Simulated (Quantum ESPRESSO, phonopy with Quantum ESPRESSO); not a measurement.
# RbCl (Pm-3m): linear response and finite displacements

Wanted: force constants of RbCl (Pm-3m) by two methods.

Calculated with Quantum ESPRESSO 7.5; DFT LDA, scalar-relativistic, plane waves, GBRV ultrasoft pseudopotentials.

Report form: the programs' logs are mostly left out.

**1. Set-up**

The structure is cubic, space group Pm-3m (No. 221). Conventional cell: a = 3.936 Å, b = 3.936 Å, c = 3.936 Å, α = 90.00°, β = 90.00°, γ = 90.00°. Nearest to Rb lie 8 Cl at 3.41 Å. Nearest to Cl lie 8 Rb at 3.41 Å. Farther neighbours and most contacts between anions are not listed.

**2. A first look**

A cheap run with smearing and empty bands tells whether the crystal has a gap, which decides between fixed occupations and smearing later on.

File probe.in:

```
&control
   calculation = 'scf'
   prefix = 'x'
   outdir = './tmp'
   pseudo_dir = './pseudo'
   tprnfor = .true.
   tstress = .true.
   verbosity = 'high'
/
&system
   ibrav = 0
   nat = 2
   ntyp = 2
   ecutwfc = 40.0
   ecutrho = 240.0
   occupations = 'smearing'
   smearing = 'gaussian'
   degauss = 0.01
/
&electrons
   conv_thr = 1.0d-07
   mixing_beta = 0.7
   electron_maxstep = 100
/
ATOMIC_SPECIES
 Rb     85.4678  Rb.upf
 Cl     35.4500  Cl.upf
CELL_PARAMETERS angstrom
     3.935970510    0.000000000    0.000000000
     0.000000000    3.935970510    0.000000000
     0.000000000    0.000000000    3.935970510
ATOMIC_POSITIONS crystal
 Rb     0.000000000   0.000000000   0.000000000
 Cl     0.500000000   0.500000000   0.500000000
K_POINTS automatic
 4 4 4 0 0 0
```

The run is started by

```
$ OMP_NUM_THREADS=1 mpirun -n 4 pw.x -nk 4 -in probe.in > probe.out
```

Elapsed: 2.4 s, on 4 MPI ranks of Arm Neoverse V1, shared host.

This step gave:

```yaml
volume_per_atom: 30.49 Å³
pressure: -2.342 GPa
gap_on_the_k_mesh: 4.522 eV
```

A gap of 4.5 eV opens on this mesh, so the crystal is taken as an insulator; the start stands at -2.3 GPa.

**3. Relaxation**

Frequencies change by per cents with a per cent of volume, so the structure is first brought to rest at this level of theory.

File relax.in:

```
&control
   calculation = 'vc-relax'
   prefix = 'x'
   outdir = './tmp'
   pseudo_dir = './pseudo'
   tprnfor = .true.
   tstress = .true.
   forc_conv_thr = 2.0d-05
   etot_conv_thr = 1.0d-07
   nstep = 40
/
&system
   ibrav = 0
   nat = 2
   ntyp = 2
   ecutwfc = 40.0
   ecutrho = 240.0
   occupations = 'fixed'
   nbnd = 10
/
&electrons
   conv_thr = 1.0d-11
   mixing_beta = 0.7
   electron_maxstep = 100
/
&ions
/
&cell
   press_conv_thr = 0.1
/
ATOMIC_SPECIES
 Rb     85.4678  Rb.upf
 Cl     35.4500  Cl.upf
CELL_PARAMETERS angstrom
     3.935970510    0.000000000    0.000000000
     0.000000000    3.935970510    0.000000000
     0.000000000    0.000000000    3.935970510
ATOMIC_POSITIONS crystal
 Rb     0.000000000   0.000000000   0.000000000
 Cl     0.500000000   0.500000000   0.500000000
K_POINTS automatic
 6 6 6 0 0 0
```

The run is started by

```
$ OMP_NUM_THREADS=1 mpirun -n 4 pw.x -nk 4 -in relax.in > relax.out
```

Elapsed: 21 s, on 4 MPI ranks; 82 s of CPU time.

The steps of the relaxation:

```
step  energy less that of the first step (eV)  largest force (eV/Å)  pressure (GPa)  volume (Å³)
   1                                   0.0000                0.0000           -2.37        60.98
   2                                  -0.0105                0.0000           -2.20        60.24
   3                                  -0.0243                0.0000           -1.91        59.15
   4                                  -0.0409                0.0000           -1.41        57.54
   5                                  -0.0552                0.0000           -0.49        55.18
   6                                  -0.0566                0.0000            0.07        54.00
   7                                  -0.0567                0.0000            0.00        54.14
   8                                  -0.0567                0.0000            0.00        54.14
   9                                  -0.0566                0.0000            0.00        54.14
```

```
conventional cell, symmetrised  before  after   change
                         a (Å)   3.936  3.783   -3.9 %
                         b (Å)   3.936  3.783   -3.9 %
                         c (Å)   3.936  3.783   -3.9 %
              volume (Å³/atom)   30.49  27.07  -11.2 %
```

The relaxed structure:

```cif
data_structure
_symmetry_space_group_name_H-M 'P 1'
_symmetry_Int_Tables_number 1
_cell_length_a 3.7829
_cell_length_b 3.7829
_cell_length_c 3.7829
_cell_angle_alpha 90.000
_cell_angle_beta 90.000
_cell_angle_gamma 90.000
_cell_volume 54.14
loop_
_atom_site_label
_atom_site_type_symbol
_atom_site_fract_x
_atom_site_fract_y
_atom_site_fract_z
_atom_site_occupancy
Rb1 Rb 0.00000 0.00000 0.00000 1
Cl2 Cl 0.50000 0.50000 0.50000 1
```

The last row of the table of steps is pw.x's closing run on a basis chosen anew for the final cell, so its energy can jump.

This step gave:

```yaml
volume_per_atom: 27.07 Å³
pressure: 0.002 GPa
gap_on_the_k_mesh: 5.109 eV
```

The volume changes by -11.2 % from the cell with which this run began.

**4. Ground state**

The response is built on this ground state, so it is converged far tighter than an energy would need. With a gap, occupations are fixed, which also allows the response to an electric field.

File scf.in:

```
&control
   calculation = 'scf'
   prefix = 'x'
   outdir = './tmp'
   pseudo_dir = './pseudo'
   tprnfor = .true.
   tstress = .true.
/
&system
   ibrav = 0
   nat = 2
   ntyp = 2
   ecutwfc = 40.0
   ecutrho = 240.0
   occupations = 'fixed'
   nbnd = 10
/
&electrons
   conv_thr = 1.0d-12
   mixing_beta = 0.7
   electron_maxstep = 100
/
ATOMIC_SPECIES
 Rb     85.4678  Rb.upf
 Cl     35.4500  Cl.upf
CELL_PARAMETERS angstrom
     3.782941913    0.000000000    0.000000000
     0.000000000    3.782941913    0.000000000
     0.000000000    0.000000000    3.782941913
ATOMIC_POSITIONS crystal
 Rb     0.000000000   0.000000000   0.000000000
 Cl     0.500000000   0.500000000   0.500000000
K_POINTS automatic
 6 6 6 0 0 0
```

The run is started by

```
$ OMP_NUM_THREADS=1 mpirun -n 4 pw.x -nk 4 -in scf.in > scf.out
```

It took 3.2 s on 4 MPI ranks; 13 s of CPU time.

The cell stands at 0.002 GPa, close enough for phonons.

**5. Linear response on the mesh**

Linear response treats each wavevector in the unit cell, with no supercell; the 2×2×2 mesh fixes the range of the force constants to be had.

File ph.in:

```
phonons
&inputph
   prefix = 'x'
   outdir = './tmp'
   fildyn = 'x.dyn'
   tr2_ph = 1.0d-18
   epsil = .true.
   ldisp = .true.
   nq1 = 2
   nq2 = 2
   nq3 = 2
/
```

The run is started by

```
$ OMP_NUM_THREADS=1 mpirun -n 4 ph.x -nk 4 -in ph.in > ph.out
```

It took 2.6 min on 4 MPI ranks.

This step gave:

* miss of the charge sum rule: 0.003710 e
* largest acoustic frequency at the zone centre before the sum rule: -4.67 cm⁻¹
* highest optical zone-centre mode (no LO-TO term): 120.4 cm⁻¹
* lowest optical zone-centre mode: 120.4 cm⁻¹
* mean high-frequency dielectric constant: 2.913
* largest Born charge in size (third of the trace): 1.237 e
* lowest mode on the q mesh (acoustic ones at the zone centre apart): 55.46 cm⁻¹

Frequencies (cm⁻¹) at each irreducible wavevector; negative means imaginary. Frequencies by wavevector:

```
 q (fractions)  star  mode 1  mode 2  mode 3  mode 4  mode 5  mode 6
         0 0 0     1   -4.67   -4.67   -4.67   120.4   120.4   120.4
      0 0 -0.5     3    60.5    60.5   104.9   104.9   113.2   167.8
   0 -0.5 -0.5     3   55.46   78.91   78.91   95.74     149     149
-0.5 -0.5 -0.5     1   86.39   86.39   86.39   144.5   144.5   144.5
```

Born charge (rows field, columns displacement), before the sum rule (e), principal values of the symmetric part by kind of site:

```
atom  atoms with these values    low  middle   high   mean
 Rb1                        1   1.23    1.23   1.23   1.23
 Cl2                        1  -1.24   -1.24  -1.24  -1.24
```

In full for Rb1:

```
1.23 0.00 0.00
0.00 1.23 0.00
0.00 0.00 1.23
```

High-frequency dielectric tensor:

```
2.91 0.00 0.00
0.00 2.91 0.00
0.00 0.00 2.91
```

The acoustic modes at Γ come out as far as 4.7 cm⁻¹ from zero, where they should vanish, a small numerical error; the Born charges miss their sum rule by 0.0037 e, which is good.

**6. Fourier transform to real space**

The dynamical matrices of the mesh are Fourier-transformed to force constants in real space, after the long-range dipole part is taken out.

File q2r.in:

```
&input
   fildyn = 'x.dyn'
   zasr = 'crystal'
   flfrc = 'x.fc'
/
```

The run is started by

```
$ q2r.x < q2r.in > q2r.out
```

Run time: 0.46 s. Hardware: 1 thread.

**7. Dispersion**

From the force constants any wavevector is cheap; points of the mesh come back as solved, but for the sum rule and, in polar crystals, the LO-TO term at Γ; the rest is interpolation.

File matdyn.in:

```
&input
   asr = 'crystal'
   flfrc = 'x.fc'
   flfrq = 'x.freq'
   flvec = 'x.modes'
   q_in_band_form = .true.
   q_in_cryst_coord = .true.
/
8
  0.0000000   0.0000000   0.0000000  12  ! GAMMA
  0.0000000   0.5000000   0.0000000  12  ! X
  0.5000000   0.5000000   0.0000000  12  ! M
  0.0000000   0.0000000   0.0000000  12  ! GAMMA
  0.5000000   0.5000000   0.5000000  12  ! R
  0.0000000   0.5000000   0.0000000   1  ! X
  0.5000000   0.5000000   0.5000000  12  ! R
  0.5000000   0.5000000   0.0000000   1  ! M
```

The run is started by

```
$ matdyn.x -in matdyn.in > matdyn.out
```

Run time: 0.52 s. Hardware: 1 thread.

Numbers from this step:

* lowest frequency on the path: 0 cm⁻¹

Matdyn.x, sum rule crystal. The phonon branches at the labelled points (cm⁻¹):

```
    point  branch 1  branch 2  branch 3  branch 4  branch 5  branch 6
        Γ         0         0         0       120       120       183
  halfway        39        39        75       114       114       178
        X        60        60       105       105       113       168
  halfway        58        74        95       100       132       156
        M        56        79        79        96       149       149
  halfway        48        57        89       108       136       156
        Γ         0         0         0       120       120       183
  halfway        64        64        90       130       130       145
        R        86        86        86       144       144       144
  halfway        73        73        88       121       133       151
        X        60        60       105       105       113       168
jump to R        86        86        86       144       144       144
  halfway        73        82        82       123       147       147
        M        56        79        79        96       149       149
```

All branches are real along the path.

**8. Density of states**

Sums over the zone need many more wavevectors than were solved, so the interpolation is sampled on a dense mesh.

File matdyn.in:

```
&input
   asr = 'crystal'
   flfrc = 'x.fc'
   dos = .true.
   fldos = 'x.dos'
   nk1 = 12
   nk2 = 12
   nk3 = 12
   deltaE = 1.0
/
```

The run is started by

```
$ matdyn.x -in matdyn.in > matdyn.out
```

Wall time 1.3 s (1 thread).

Numbers from this step:

| Item | Value |
| --- | --- |
| share of modes beyond 3i cm⁻¹ on the dense interpolated mesh | 0 |
| zero-point energy per atom | 19.01 meV |
| heat capacity at 300 K | 24.39 J/(mol atoms K) |
| vibrational entropy at 300 K | 44.8 J/(mol atoms K) |

The phonon density of states has structure finer than the step of the table below, so its rows give means over 10 cm⁻¹, whole bins alone (the curve runs from 0 to 184 cm⁻¹). Peaks (cm⁻¹: height): total 58.0: 0.0898, 79.0: 0.0679, 84.0: 0.121, 106.0: 0.0564, 147.0: 0.0916; Cl 106.0: 0.0523, 128.0: 0.0449, 133.0: 0.0428, 147.0: 0.0854; Rb 58.0: 0.0845, 84.0: 0.114.

Tetrahedra. The phonon density of states by wavenumber; means over each step; values in 1/cm⁻¹/cell:

```
wavenumber (cm⁻¹)    total       Cl       Rb
               10   3.5e-4   1.0e-4   2.5e-4
               20  0.00208   5.7e-4  0.00150
               30  0.00568  0.00145  0.00423
               40   0.0122  0.00269  0.00950
               50   0.0271  0.00434   0.0228
               60   0.0691  0.00482   0.0643
               70   0.0550  0.00419   0.0508
               80   0.0609  0.00460   0.0563
               90   0.0519  0.00424   0.0477
              100   0.0344   0.0201   0.0143
              110   0.0490   0.0435  0.00550
              120   0.0479   0.0401  0.00776
              130   0.0422   0.0365  0.00574
              140   0.0412   0.0374  0.00385
              150   0.0629   0.0593  0.00360
              160   0.0246   0.0229  0.00178
              170   0.0136   0.0115  0.00203
```

Harmonic thermodynamic functions per atom, summed over the density of states scaled to three modes an atom; melting is ignored. Thermodynamic functions:

```
T (K)  F_vib (meV/atom)  S (J/mol-atom/K)  C_V (J/mol-atom/K)
    0             19.01                 0                   0
   50             17.77             7.496               13.11
  100             10.66             19.45               20.63
  200            -18.32             35.03               23.73
  300            -60.01              44.8               24.39
  400            -110.3             51.85               24.63
  500              -167             57.36               24.74
  600            -228.8             61.88                24.8
  700              -295             65.71               24.84
  800            -364.9             69.02               24.86
  900            -437.9             71.95               24.88
 1000            -513.9             74.58               24.89
```

At 300 K the heat capacity has reached 98 % of the Dulong-Petit value.

**9. Modes with the sum rule**

A rigid shift of the crystal must cost nothing, but grids and finite bases break this; the acoustic sum rule is imposed before the matrix is diagonalised again. With Born charges the intensities follow, and the static dielectric tensor.

File dynmat.in:

```
&input
   fildyn = 'x.dyn1'
   asr = 'simple'
   fileig = 'dynmat.eig'
   lperm = .true.
/
```

The run is started by

```
$ dynmat.x -in dynmat.in > dynmat.out
```

Elapsed: 0.45 s, on 1 thread.

Read from the output:

* highest optical zone-centre mode (no LO-TO term): 120.6 cm⁻¹
* lowest optical zone-centre mode: 120.6 cm⁻¹
* mean static dielectric constant: 6.719

Unit eigenvectors of the mass-weighted matrix after the sum rule; no LO-TO term. Modes at Γ, with each element's share of the kinetic energy:

```
mode  frequency (cm⁻¹)  symmetry  Rb %  Cl %
   1               0.0  acoustic    71    29
   2               0.0  acoustic    71    29
   3               0.0  acoustic    71    29
   4             120.6       T1u    29    71
   5             120.6       T1u    29    71
   6             120.6       T1u    29    71
```

Displacements in mode 6 (120.6 cm⁻¹), the largest set to 1:
```
Rb1  0.00  0.00 -0.41
Cl2  0.00  0.00  1.00
```

Degenerate modes summed, no LO-TO term. Infrared lines, with heights relative to the strongest:

```
position (cm⁻¹)  lines merged  label  IR intensity, relative
            121             3    T1u                     100
```

Static dielectric tensor (ions relaxed, fixed cell):

```
6.72 0.00 0.00
0.00 6.72 0.00
0.00 0.00 6.72
```

The rule moves no optical mode by more than 0.2 cm⁻¹.

**10. Sum rules set otherwise: a sum rule for molecules or wires on a crystal**

This rule also removes rotations, which suits wires and not a crystal; it is tried to see the harm.

File dynmat.in:

```
&input
   fildyn = 'x.dyn1'
   asr = 'one-dim'
   fileig = 'dynmat.eig'
   lperm = .true.
/
```

The run is started by

```
$ dynmat.x -in dynmat.in > dynmat.out
```

It took 0.45 s on 1 thread.

The run ended normally, but on settings that are not sound.

The fault: a sum rule for molecules or wires on a crystal; 1 optical mode is projected out to zero frequency, as if it were a rotation, and the static dielectric tensor is spoilt.

For a crystal the rule has to be 'simple' or 'crystal'.

Zone-centre frequencies as printed; negative means imaginary. Modes:

```
mode  frequency (cm⁻¹)
   1                 0
   2                 0
   3                 0
   4                 0
   5             120.5
   6             120.5
```

**11. Modes along a direction of q (1 0 0)**

A longitudinal polar mode sets up a macroscopic field that stiffens it; the term hangs on the direction from which q goes to zero.

File dynmat.in:

```
&input
   fildyn = 'x.dyn1'
   asr = 'simple'
   fileig = 'dynmat.eig'
   q(1) = 1.0
   q(2) = 0.0
   q(3) = 0.0
/
```

The run is started by

```
$ dynmat.x -in dynmat.in > dynmat.out
```

It took 0.45 s on 1 thread.

This step gave:

| Item | Value |
| --- | --- |
| highest mode moved by the LO-TO term | 183.1 cm⁻¹ |

Zone-centre frequencies as printed; negative means imaginary. Modes:

```
mode  frequency (cm⁻¹)
   1                 0
   2                 0
   3                 0
   4             120.6
   5             120.6
   6             183.1
```

The field moves one mode, from 121 to 183 cm⁻¹; the others stay.

**12. The dispersion under another sum rule (asr all)**

The sum rule corrects the force constants themselves, so it can shift branches at any wavevector, low ones most.

File matdyn.in:

```
&input
   asr = 'all'
   flfrc = 'x.fc'
   flfrq = 'x.freq'
   flvec = 'x.modes'
   q_in_band_form = .true.
   q_in_cryst_coord = .true.
/
8
  0.0000000   0.0000000   0.0000000   8  ! GAMMA
  0.0000000   0.5000000   0.0000000   8  ! X
  0.5000000   0.5000000   0.0000000   8  ! M
  0.0000000   0.0000000   0.0000000   8  ! GAMMA
  0.5000000   0.5000000   0.5000000   8  ! R
  0.0000000   0.5000000   0.0000000   1  ! X
  0.5000000   0.5000000   0.5000000   8  ! R
  0.5000000   0.5000000   0.0000000   1  ! M
```

The run is started by

```
$ matdyn.x -in matdyn.in > matdyn.out
```

Run time: 0.5 s. Hardware: 1 thread.

At the labelled points the branches move by no more than 0.1 cm⁻¹. The log warns that this rule wants the long-range part of the force constants stored apart (write_lr, read_lr) in a polar crystal, which was not done.

**13. A changed mass**

Force constants don't depend on the masses, so an isotope effect costs no new response.

File matdyn.in:

```
&input
   asr = 'crystal'
   flfrc = 'x.fc'
   flfrq = 'x.freq'
   flvec = 'x.modes'
   q_in_band_form = .true.
   q_in_cryst_coord = .true.
   amass(1) = 85.468
   amass(2) = 70.9
/
8
  0.0000000   0.0000000   0.0000000   8  ! GAMMA
  0.0000000   0.5000000   0.0000000   8  ! X
  0.5000000   0.5000000   0.0000000   8  ! M
  0.0000000   0.0000000   0.0000000   8  ! GAMMA
  0.5000000   0.5000000   0.5000000   8  ! R
  0.0000000   0.5000000   0.0000000   1  ! X
  0.5000000   0.5000000   0.5000000   8  ! R
  0.5000000   0.5000000   0.0000000   1  ! M
```

The run is started by

```
$ matdyn.x -in matdyn.in > matdyn.out
```

The job ended after 0.5 s (1 thread).

Matdyn.x, sum rule crystal. Phonon branches along the path, in cm⁻¹:

```
    point  branch 1  branch 2  branch 3  branch 4  branch 5  branch 6
        Γ         0         0         0        97        97       147
  halfway        35        35        67        90        90       141
        X        60        60        74        74       113       119
  halfway        58        71        73        82       108       112
        M        56        68        73        73       114       114
  halfway        44        52        83        83       107       118
        Γ         0         0         0        97        97       147
  halfway        59        59        89        99        99       104
        R        86        86        86       102       102       102
  halfway        71        73        79        86       105       109
        X        60        60        74        74       113       119
jump to R        86        86        86       102       102       102
  halfway        73        78        78        87       110       110
        M        56        68        73        73       114       114
```

The top of the path falls from 183 to 147 cm⁻¹, a ratio of 0.80; a mode of that atom alone would give 0.71.

**14. Displaced cells**

Forces on all atoms of a supercell with one atom moved give a row of the force constants; symmetry keeps the number of cells small.

phonopy's generate_displacements, with the cell and distance of the script printed below, gave the displaced supercells; each was written as a pw.x input.

File disp-001.in:

```
&control
   calculation = 'scf'
   prefix = 'x'
   outdir = './tmp'
   pseudo_dir = './pseudo'
   tprnfor = .true.
/
&system
   ibrav = 0
   nat = 16
   ntyp = 2
   ecutwfc = 40.0
   ecutrho = 240.0
   occupations = 'fixed'
   nbnd = 66
/
&electrons
   conv_thr = 1.0d-10
   mixing_beta = 0.7
   electron_maxstep = 100
/
ATOMIC_SPECIES
 Rb     85.4678  Rb.upf
 Cl     35.4500  Cl.upf
CELL_PARAMETERS angstrom
     7.565883826    0.000000000    0.000000000
     0.000000000    7.565883826    0.000000000
     0.000000000    0.000000000    7.565883826
ATOMIC_POSITIONS crystal
 Rb     0.002643445   0.000000000   0.000000000
 Rb     0.500000000   0.000000000   0.000000000
 Rb     0.000000000   0.500000000   0.000000000
 Rb     0.500000000   0.500000000   0.000000000
 Rb     0.000000000   0.000000000   0.500000000
 Rb     0.500000000   0.000000000   0.500000000
 Rb     0.000000000   0.500000000   0.500000000
 Rb     0.500000000   0.500000000   0.500000000
 Cl     0.250000000   0.250000000   0.250000000
 Cl     0.750000000   0.250000000   0.250000000
 Cl     0.250000000   0.750000000   0.250000000
 Cl     0.750000000   0.750000000   0.250000000
 Cl     0.250000000   0.250000000   0.750000000
 Cl     0.750000000   0.250000000   0.750000000
 Cl     0.250000000   0.750000000   0.750000000
 Cl     0.750000000   0.750000000   0.750000000
K_POINTS automatic
 3 3 3 0 0 0
```

The run is started by

```
$ OMP_NUM_THREADS=1 pw.x -in disp-001.in > disp-001.out
```

It took 3.1 min on 1 thread.

Numbers from this step:

- gap on the k-mesh: 5.108 eV

(Part 1 of 2 ends here.)

[Host names and launcher messages were left out of these logs when they were recorded.]

[Logs are printed without paths, hosts, clocks, repeated set-up lines and the standing remarks that a program may print on its own settings, such as how far it seeks lower states.]

[Hosts, paths, dates, database ids (printed as entryN), source tags and the programs' standing remarks are cut or masked in the printed files.]
